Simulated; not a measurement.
# TlF: complex band structure

Wanted: the complex bands of TlF across its gap.

Calculated with an electronic-structure code; PBE DFT, plane waves, PAW files, in the first sound run; inputs show where later runs differ.

## Step 1: Set-up

It takes space group Fm-3m (No. 225, cubic). The conventional cell has a = 5.548 Å, b = 5.548 Å, c = 5.548 Å, α = 90.00°, β = 90.00°, γ = 90.00°. Nearest to Tl lie 6 F at 2.77 Å. Nearest to F lie 6 Tl at 2.77 Å. Farther neighbours and most contacts between anions are not listed.

## Step 2: The bulk crystal and its band edges

The energy window and the wavevectors of the next steps follow from the band edges, so these are searched first, off the mesh as well.

Input file input.yaml:

```yaml
crystal:
  lattice:
    - [0.0, 2.7741221453, 2.7741221453]
    - [2.7741221453, 0.0, 2.7741221453]
    - [2.7741221453, 2.7741221453, 0.0]
  atoms:
    - { symbol: Tl, position: [0.0, 0.0, 0.0] }
    - { symbol: F, position: [0.5, 0.5, 0.5] }
kpoints:
  mp_grid: { grid: [7, 7, 7] }
  band_path: { path: [VBM, CBM], npoints: 30 }
scf:
  occupations: { method: fixed }
hamiltonian:
  xc: pbe
output:
  eigenvalues: true
```

Run with:

```
dft run input.yaml --threads 2 --pin off --max-ram 4096MiB --backend cpu --events-out ev --progress --plain --runs-dir out
```

Numbers of over 12 decimals in the logs are rounded to 6 here.

Output:

```text
Engine: dft, aarch64-unknown-linux-gnu
Pseudopotentials: kind: paw
Pseudopotential: Tl, paw, valence charge 13, recommended cutoff 420 eV (normal), Tl.paw
Pseudopotential: F, paw, valence charge 7, recommended cutoff 420 eV (normal), F.paw
Functional definition: PBE
  parameter kappa = 0.804
  parameter beta = 0.066725
  exchange = pbe_x(kappa = kappa, mu = beta*pi^2/3)
  correlation = pbe_c(beta = beta)
Crystal: 2 atoms, lattice volume = 42.698 Å³
Basis set: ecut = 420 eV, 869 PW (Γ)
Bands: 14, of which v1, the nominal top of the filled ones, is band 10 counted from 1 (9 counted from 0)
Symmetry: 48 space group operations
Space group: Fm-3m (ITA 225), of the structure as read, at distance tolerance 3.5e-5 Å
k-points: 20 of 343
Non-local potential: Tl, projectors of the file, l = 0: 2, l = 1: 2, l = 2: 2, l = 3: 1
Non-local potential: F, projectors of the file, l = 0: 2, l = 1: 2, l = 2: 1
PAW form: soft (Blöchl's): semilocal exchange-correlation on the pseudo side does not see the compensation charge
PAW one-centre angular grid: Tl, 590 points (default); XC on 64 Gauss nodes
PAW one-centre angular grid: F, 110 points (default); XC on 64 Gauss nodes
Initial density: superposition of atomic densities (neutral atoms: chi_scale 0, normalization atom), corrected by the library's trained network
Initial wavefunctions: pseudopotential atomic-orbital guess
Functional: x = pbe(κ = 0.804, μ = 0.219515), c = pbe(β = 0.066725)
SCF iter   1: F=—  HF=-12253.109066 eV  |F-HF|=—  |Δ(HF+E_count)|=         —  Δρ=6.41e-4  dr2=1.45e-4  ethr=1.77e-3  ⟨swp⟩=4.0  Hψ=1283  notcnv=0  defer=28
preconditioner: auto → none  [insulator: Δε(μ)=2.641 eV  Ē_g=15.381 eV  n_scr=14 (ndim 8)  ℏωp=25.4 eV  f_vac=0.035  ε∞_Penn≈3.7]
SCF iter   2: F=—  HF=-12253.108159 eV  |F-HF|=—  |Δ(HF+E_count)|=   9.08e-4  Δρ=4.30e-4  dr2=3.31e-5  ethr=7.26e-7  ⟨swp⟩=2.2  Hψ=688  notcnv=0  defer=34
SCF iter   3: F=—  HF=-12253.108198 eV  |F-HF|=—  |Δ(HF+E_count)|=   3.90e-5  Δρ=2.10e-4  dr2=1.35e-5  ethr=1.66e-7  ⟨swp⟩=2.0  Hψ=481  notcnv=0  defer=22
SCF iter   4: F=—  HF=-12253.108215 eV  |F-HF|=—  |Δ(HF+E_count)|=   1.72e-5  Δρ=1.32e-4  dr2=5.43e-6  ethr=6.73e-8  ⟨swp⟩=2.0  Hψ=480  notcnv=0  defer=28
SCF iter   5: F=—  HF=-12253.108214 eV  |F-HF|=—  |Δ(HF+E_count)|=   7.43e-7  Δρ=2.30e-5  dr2=1.85e-7  ethr=2.72e-8  ⟨swp⟩=2.1  Hψ=366  notcnv=0  defer=28
SCF iter   6: F=-12253.108214 eV  HF=-12253.108214 eV  |F-HF|=1.15e-9  |Δ(HF+E_count)|=   4.49e-9  Δρ=1.89e-6  dr2=9.72e-10  ethr=5.00e-10  ⟨swp⟩=5.0  Hψ=925  notcnv=0
SCF 1 converged in 6 iterations: F = -12253.108214 eV  dr2 = 9.72e-10
  greatest PAW one-centre occupation: 0.969 electrons in one spin orbital (limit 2), on the Tl atom at site 0 (counted from 0), in its partial waves of l = 2
NSCF: frozen V_eff on 16 k-points
NSCF: frozen V_eff on 16 k-points
[...]
SCF converged after 6 iterations
Free energy (F): -12253.108214 eV
Harris-Foulkes:  -12253.108214 eV  (|F-HF|=1.15e-9)
Internal energy: -12253.108214 eV  (E = F + TS)
E sigma→0 (E₀):  -12253.108214 eV
Fermi energy:    5.503989 eV
--- Per-component energies (eV) ---
  E_band       = -44.603087
  E_kinetic    = 538.052476
  E_local      = -1515.152147  (includes V_loc(G=0)·N_el)
  E_nonlocal   = 391.445614
  E_hartree    = 560.423894
  E_xc         = -311.494641
  E_vxc        = -245.164040  (∫ρ·V_xc dr)
  E_paw        = -10361.988674  (= ΣΔE_a)
  E_vpaw       = -334.634228  (= ΣTr[D̂ρ^β])
  E_aug_tail   = 0.002060  (compensation charges beyond the density's cutoff)
  E_ewald      = -1554.396797
  E_smearing   = -0.000000  (= −TS)
  E_closure    = 0.000000  (closes the sum)
  Σ components = -12253.108214   (vs F -12253.108214, Δ=0.00e0)
--- Band table (eV; the first three rows and the last of 20) ---
  k-point 0: bands = [... 6 lower, 0.7644, 3.1030, 3.1030, 3.1030, 15.6283, 15.6283, 15.6283, 17.9920]
  k-point 1: bands = [... 6 lower, 0.6736, 3.1522, 3.1522, 3.4576, 13.3623, 14.9921, 14.9921, 17.3263]
  k-point 2: bands = [... 6 lower, 0.5758, 3.2647, 3.2647, 4.3225, 10.3789, 13.9462, 13.9462, 17.1049]
  k-point 19: bands = [... 6 lower, 1.6307, 2.3804, 2.7900, 4.8763, 10.1823, 10.3163, 12.1184, 18.3173]
```

Elapsed: 3.1 s, on 2 threads of Arm Neoverse N1, shared host; peak memory 0.25 GiB; 3.6 s of CPU time.

This step gave:

```
free energy         : -12253.1082 eV
Fermi energy        : 5.504 eV
gap on the k-mesh   : 2.647 eV
gap on path         : 2.004 eV, by band count; negative where bands overlap
direct gap on path  : 2.004 eV
edge places on path : 0, 0 1/A along the path
```

Levels at VBM (eV): -4.93, -2.13, -2.13, 0.20, 2.21, 7.69, 7.69.

The searched edges give 2.00 eV, under the 2.65 eV of the mesh, which misses an edge.

## Step 3: Decaying states in the gap, plane (110), k-mesh 11×11×11

This step: PBE DFT, plane waves, PAW files; complex bands by layer matching along the plane's normal.

The same crystal is laid in a cell whose first two vectors span the (110) plane (indices of the standard conventional cell, whose axes can be ordered otherwise than in the bulk input). At fixed energy and wavevector in the plane the solver finds all kz, real and complex. A few wavevectors are listed, (0, 0), (0, -0.5) and (-0.5, -0.5) in units of the plane's reciprocal vectors; the slowest state needn't be among them.

Input file input.yaml:

```yaml
crystal:
  lattice:
    - [3.9232011616, 0.0, 0.0]
    - [0.0, 5.5482442906, 0.0]
    - [1.9616005808, 2.7741221453, 1.9616005808]
  atoms:
    - { symbol: Tl, position: [0.0, 0.0, 0.0] }
    - { symbol: F, position: [0.0, 0.5, 0.0] }
kpoints:
  mp_grid: { grid: [11, 11, 11] }
scf:
  occupations: { method: fixed }
hamiltonian:
  xc: pbe
output:
  eigenvalues: true
  transmission:
    leads: [[0, 0]]
    kpoints: [[0.0, 0.0], [0.0, -0.5], [-0.5, -0.5]]
    e_range: [-1.0, 3.0]
    de: 0.07
```

Output:

```text
[...]
Crystal: 2 atoms, lattice volume = 42.698 Å³
Basis set: ecut = 420 eV, 869 PW (Γ)
Bands: 14, of which v1, the nominal top of the filled ones, is band 10 counted from 1 (9 counted from 0)
Symmetry: 48 space group operations
[...]
k-points: 56 of 1331
[...]
SCF iter   1: F=—  HF=-12253.109006 eV  |F-HF|=—  |Δ(HF+E_count)|=         —  Δρ=6.48e-4  dr2=1.48e-4  ethr=1.77e-3  ⟨swp⟩=4.0  Hψ=3568  notcnv=0  defer=81
[...]
SCF iter   6: F=-12253.108117 eV  HF=-12253.108117 eV  |F-HF|=6.63e-9  |Δ(HF+E_count)|=   1.24e-7  Δρ=3.64e-6  dr2=3.37e-9  ethr=5.00e-10  ⟨swp⟩=5.1  Hψ=2651  notcnv=0
SCF 1 converged in 6 iterations: F = -12253.108117 eV  dr2 = 3.37e-9
[...]
transmission: 3 of 9 steps passed
transmission: 6 of 9 steps passed
transmission: 9 of 9 steps passed
SCF converged after 6 iterations
Free energy (F): -12253.108117 eV
[...]
Internal energy: -12253.108117 eV  (E = F + TS)
E sigma→0 (E₀):  -12253.108117 eV
Fermi energy:    5.614024 eV
[...]
--- Band table (eV; the first three rows and the last of 56) ---
  k-point 0: bands = [... 6 lower, 0.7644, 3.1030, 3.1030, 3.1030, 15.6283, 15.6283, 15.6283, 17.9920]
  k-point 1: bands = [... 6 lower, 0.6776, 3.0645, 3.1942, 3.5201, 13.4565, 14.4306, 15.0836, 17.6231]
  k-point 2: bands = [... 6 lower, 0.6731, 2.9248, 3.3423, 4.4548, 10.7659, 12.4885, 14.0345, 18.7019]
  k-point 55: bands = [... 6 lower, 1.7444, 2.4824, 2.5896, 4.6614, 9.9790, 11.0867, 11.8296, 17.7699]
--- Transmission ---
  basis      : 191 plane waves across, 3 finite elements along
  points     : 3, as listed
  energies   : 58 from -1.000000 to 2.990000 eV about the Fermi level, 0.070000 eV apart; the leads are filled to 1.143905 eV, and channels, transmission and decay are at 1.170000 eV
  crystal 0  : Tl1F1, at the sites [0, 0], period 1.9616 Å: whole cells are its period
    offset         : up to 0.0000 Å between an atom of the period and one for which it stands
    channels       : 0.000000e0 a spin
    conductance    : none, the energies end too early or step too widely for 300 K: set another output.transmission.e_range or a lower de, or, where they end at an eighth of basis.ecutwfc, a higher one
    slowest decay  : 0.1710 /Å at (0.0000, -0.5000)
```

Run time: 46 s. Hardware: 2 threads; peak memory 0.46 GiB; 84 s of CPU time.

Numbers from this step:

- free energy: -12253.1081 eV
- Fermi energy: 5.614 eV
- gap on the k-mesh: 2.288 eV
- level to which the leads are filled: 1.144 eV from the Fermi level
- decay constant at the filling level, zone centre: 0.2783 Å⁻¹
- decay constant at the filling level, slowest listed point: 0.171 Å⁻¹

K parallel (0, 0); values up to 1.5 1/Å, a degenerate pair printed once or twice; energies at which all values exceed this have no row. Table of Im kz of the slowest decaying states by energy, zero at the highest filled level on the SCF mesh:

```tsv
energy (eV)	decay 1 (Å⁻¹)	decay 2 (Å⁻¹)	decay 3 (Å⁻¹)	decay 4 (Å⁻¹)
-1.00	0.650	1.03	1.12	1.30
-0.79	0.678	1.04	1.14	1.29
-0.58	0.703	1.06	1.15	1.28
-0.37	0.724	1.07	1.17	1.28
-0.23	0.115	0.736	1.08	1.18
-0.02	0.175	0.753	1.09	1.20
0.19	0.212	0.767	1.10	1.21
0.40	0.237	0.779	1.11	1.23
0.61	0.255	0.789	1.12	1.24
0.82	0.267	0.798	1.12	1.23
0.96	0.273	0.803	1.13	1.23
1.17	0.278	0.810	1.13	1.22
1.38	0.280	0.816	1.14	1.21
1.59	0.279	0.820	1.15	1.20
1.80	0.275	0.823	1.17	1.19
2.01	0.268	0.825	1.18	1.19
2.22	0.258	0.827	1.17	1.20
2.36	0.250	0.827	1.12	1.16
2.57	0.234	0.827	0.999	1.15
2.78	0.215	0.826	0.883	1.14
2.99	0.192	0.777	0.824	1.13
```

K parallel (0, -0.5); values up to 1.5 1/Å, a degenerate pair printed once or twice; energies at which all values exceed this have no row. Im kz of the slowest decaying states against energy, zero at the highest filled level on the SCF mesh:

```tsv
energy (eV)	decay 1 (Å⁻¹)	decay 2 (Å⁻¹)	decay 3 (Å⁻¹)	decay 4 (Å⁻¹)
-1.00	0.644	0.803	1.18	1.37
-0.86	0.664	0.830	1.19	1.36
-0.65	0.690	0.867	1.20	1.34
-0.51	0.705	0.889	1.21	1.33
-0.37	0.718	0.910	1.22	1.32
-0.23	0.730	0.929	1.22	1.30
-0.02	0.747	0.956	1.23	1.29
0.12	0.0467	0.756	0.972	1.24
0.26	0.106	0.765	0.988	1.25
0.47	0.145	0.776	1.01	1.24
0.61	0.159	0.782	1.02	1.23
0.75	0.168	0.788	1.04	1.22
0.89	0.173	0.793	1.05	1.21
1.10	0.173	0.800	1.06	1.19
1.24	0.169	0.804	1.07	1.18
1.38	0.161	0.807	1.08	1.16
1.52	0.150	0.810	1.09	1.15
1.73	0.126	0.813	1.10	1.13
1.87	0.102	0.814	1.10	1.12
2.01	0.0647	0.815	1.10	1.11
2.22	0.816	1.08	1.11	1.37
2.36	0.816	1.07	1.12	1.38
2.50	0.816	1.05	1.12	1.39
2.64	0.815	1.04	1.12	1.40
2.85	0.813	1.02	1.12	1.43
2.99	0.811	0.999	1.12	1.44
```

K parallel (0, -0.5). Table of Re kz of states that move upwards by energy, zero at the highest filled level on the SCF mesh:

```tsv
energy (eV)	channel 1 (Å⁻¹)	channel 2 (Å⁻¹)
-1.00	-1.26	0.339
-0.86	-1.20	0.400
-0.79	-1.17	0.428
-0.65	-1.12	0.480
-0.58	-1.10	0.505
-0.44	-1.05	0.553
-0.37	-1.03	0.576
-0.23	-0.978	0.624
-0.16	-0.953	0.648
-0.02	-0.897	0.705
0.05	-0.857	0.744
0.19	-	-
0.26	-	-
0.40	-	-
0.54	-	-
0.61	-	-
0.75	-	-
0.82	-	-
0.96	-	-
1.03	-	-
1.17	-	-
1.24	-	-
1.38	-	-
1.45	-	-
1.59	-	-
1.73	-	-
1.80	-	-
1.94	-	-
2.01	-	-
2.15	-0.748	0.854
2.22	-0.720	0.882
2.36	-0.680	0.922
2.43	-0.663	0.938
2.57	-0.634	0.968
2.64	-0.620	0.982
2.78	-0.594	1.01
2.85	-0.581	1.02
2.99	-0.558	1.04
```

K parallel (-0.5, -0.5); values up to 1.5 1/Å, a degenerate pair printed once or twice; energies at which all values exceed this have no row. The Im kz of the slowest decaying states by energy, zero at the highest filled level on the SCF mesh:

```tsv
energy (eV)	decay 1 (Å⁻¹)	decay 2 (Å⁻¹)	decay 3 (Å⁻¹)	decay 4 (Å⁻¹)
-1.00	0.266	0.385	1.11	1.23
-0.86	0.169	0.392	1.10	1.23
-0.65	0.400	1.09	1.22	-
-0.51	0.403	1.09	1.21	-
-0.37	0.404	1.08	1.20	-
-0.23	0.404	1.07	1.19	-
-0.02	0.401	1.06	1.17	1.50
0.12	0.0986	0.396	1.06	1.15
0.26	0.234	0.391	1.05	1.14
0.47	0.346	0.379	1.04	1.11
0.61	0.370	0.402	1.04	1.10
0.75	0.358	0.451	1.03	1.08
0.89	0.345	0.496	1.02	1.05
1.10	0.322	0.558	1.01	1.02
1.24	0.303	0.598	0.995	1.00
1.38	0.281	0.636	0.968	0.998
1.52	0.256	0.673	0.940	0.991
1.73	0.208	0.728	0.896	0.980
1.87	0.166	0.764	0.864	0.973
2.01	0.104	0.799	0.833	0.965
2.22	0.784	0.849	0.954	1.40
2.36	0.752	0.880	0.946	1.39
2.50	0.720	0.910	0.939	1.39
2.64	0.689	0.931	0.939	1.38
2.85	0.643	0.919	0.978	1.37
2.99	0.613	0.911	1.00	1.36
```

At the listed wavevectors the last open channel is at +0.05 eV and the next at +2.15 eV on the grid. At +1.17 eV, the grid energy nearest the filling level (the middle of the gap on the SCF mesh), the slowest state at the listed wavevectors decays with κ = 0.171 Å⁻¹, its amplitude falling by e over 5.8 Å. Through 1 nm of this crystal that state's transmission falls by exp(−2 × 0.171 Å⁻¹ × 10 Å) = 0.033.

## Step 4: Decay over the two-dimensional zone

The listed points could miss the slowest state, so one energy near mid-gap is solved on a mesh of 16×12.

input.yaml, the sections that differ from step 3:

```yaml
output:
  eigenvalues: true
  transmission: { leads: [[0, 0]], kmesh: [16, 12], e_range: [1.0, 1.01], de: 0.05 }
# crystal, kpoints, scf, hamiltonian: as in step 3
```

Output:

```text
[...]
Crystal: 2 atoms, lattice volume = 42.698 Å³
Basis set: ecut = 420 eV, 869 PW (Γ)
Bands: 14, of which v1, the nominal top of the filled ones, is band 10 counted from 1 (9 counted from 0)
Symmetry: 48 space group operations
[...]
k-points: 56 of 1331
[...]
SCF iter   1: F=—  HF=-12253.109006 eV  |F-HF|=—  |Δ(HF+E_count)|=         —  Δρ=6.48e-4  dr2=1.48e-4  ethr=1.77e-3  ⟨swp⟩=4.0  Hψ=3568  notcnv=0  defer=81
[...]
SCF iter   6: F=-12253.108117 eV  HF=-12253.108117 eV  |F-HF|=6.63e-9  |Δ(HF+E_count)|=   1.24e-7  Δρ=3.64e-6  dr2=3.37e-9  ethr=5.00e-10  ⟨swp⟩=5.1  Hψ=2651  notcnv=0
SCF 1 converged in 6 iterations: F = -12253.108117 eV  dr2 = 3.37e-9
[...]
transmission: 24 of 189 steps passed
transmission: 48 of 189 steps passed
[...]
transmission: 189 of 189 steps passed
SCF converged after 6 iterations
Free energy (F): -12253.108117 eV
[...]
Internal energy: -12253.108117 eV  (E = F + TS)
E sigma→0 (E₀):  -12253.108117 eV
Fermi energy:    5.614024 eV
[...]
--- Band table (eV; the first three rows and the last of 56) ---
  k-point 0: bands = [... 6 lower, 0.7644, 3.1030, 3.1030, 3.1030, 15.6283, 15.6283, 15.6283, 17.9920]
  k-point 1: bands = [... 6 lower, 0.6776, 3.0645, 3.1942, 3.5201, 13.4565, 14.4306, 15.0836, 17.6231]
  k-point 2: bands = [... 6 lower, 0.6731, 2.9248, 3.3423, 4.4548, 10.7659, 12.4885, 14.0345, 18.7019]
  k-point 55: bands = [... 6 lower, 1.7444, 2.4824, 2.5896, 4.6614, 9.9790, 11.0867, 11.8296, 17.7699]
--- Transmission ---
  basis      : 191 plane waves across, 3 finite elements along
  points     : 63, standing for a mesh of 16 x 12
  energies   : 1 from 1.000000 to 1.000000 eV about the Fermi level; the leads are filled to 1.143905 eV, and channels, transmission and decay are at 1.000000 eV
  crystal 0  : Tl1F1, at the sites [0, 0], period 1.9616 Å: whole cells are its period
[...]
channels       : 0.000000e0 a spin
    conductance    : none, crystal 0 has no channel at the energies, or these end too early or step too widely for 300 K: set another output.transmission.e_range or a lower de, or, where they end at an eighth of basis.ecutwfc, a higher one
    slowest decay  : 0.1736 /Å at (0.0000, 0.5000)
```

The job ended after 60 s (2 threads; peak memory 0.42 GiB; 1.8 min of CPU time).

This step gave:

```
least decay constant on the mesh : 0.1736 Å⁻¹
```

Slowest decay constant (1/Å; 0 where a channel is open) over k1 and k2. At 1.0000 eV from the Fermi level.

Ten even steps from '0' (0.174) to '9' (0.559):
```
4678841000148876
7588852101258885
8689953111359986
8799963222369997
9799974222479997
9799974323479997
9799974222479997
8799963222369997
8689953111359986
7588852101258885
4678841000148876
4778941000149877
```
Columns: k1 (b1) from -0.5 to 0.438; rows upwards: k2 (b2) from -0.5 to 0.417.

The least value on the mesh is 0.174 Å⁻¹ at +1.00 eV. At that energy the listed points give about 0.174 Å⁻¹ by interpolation, so the mesh holds no clearly slower state.

[end of part 1 of 2]

[Logs are printed without paths, hosts, clocks, repeated set-up lines and the standing remarks that a program may print on its own settings, such as how far it seeks lower states.]

[Hosts, paths, dates, database ids (printed as entryN), source tags and the programs' standing remarks are cut or masked in the printed files.]
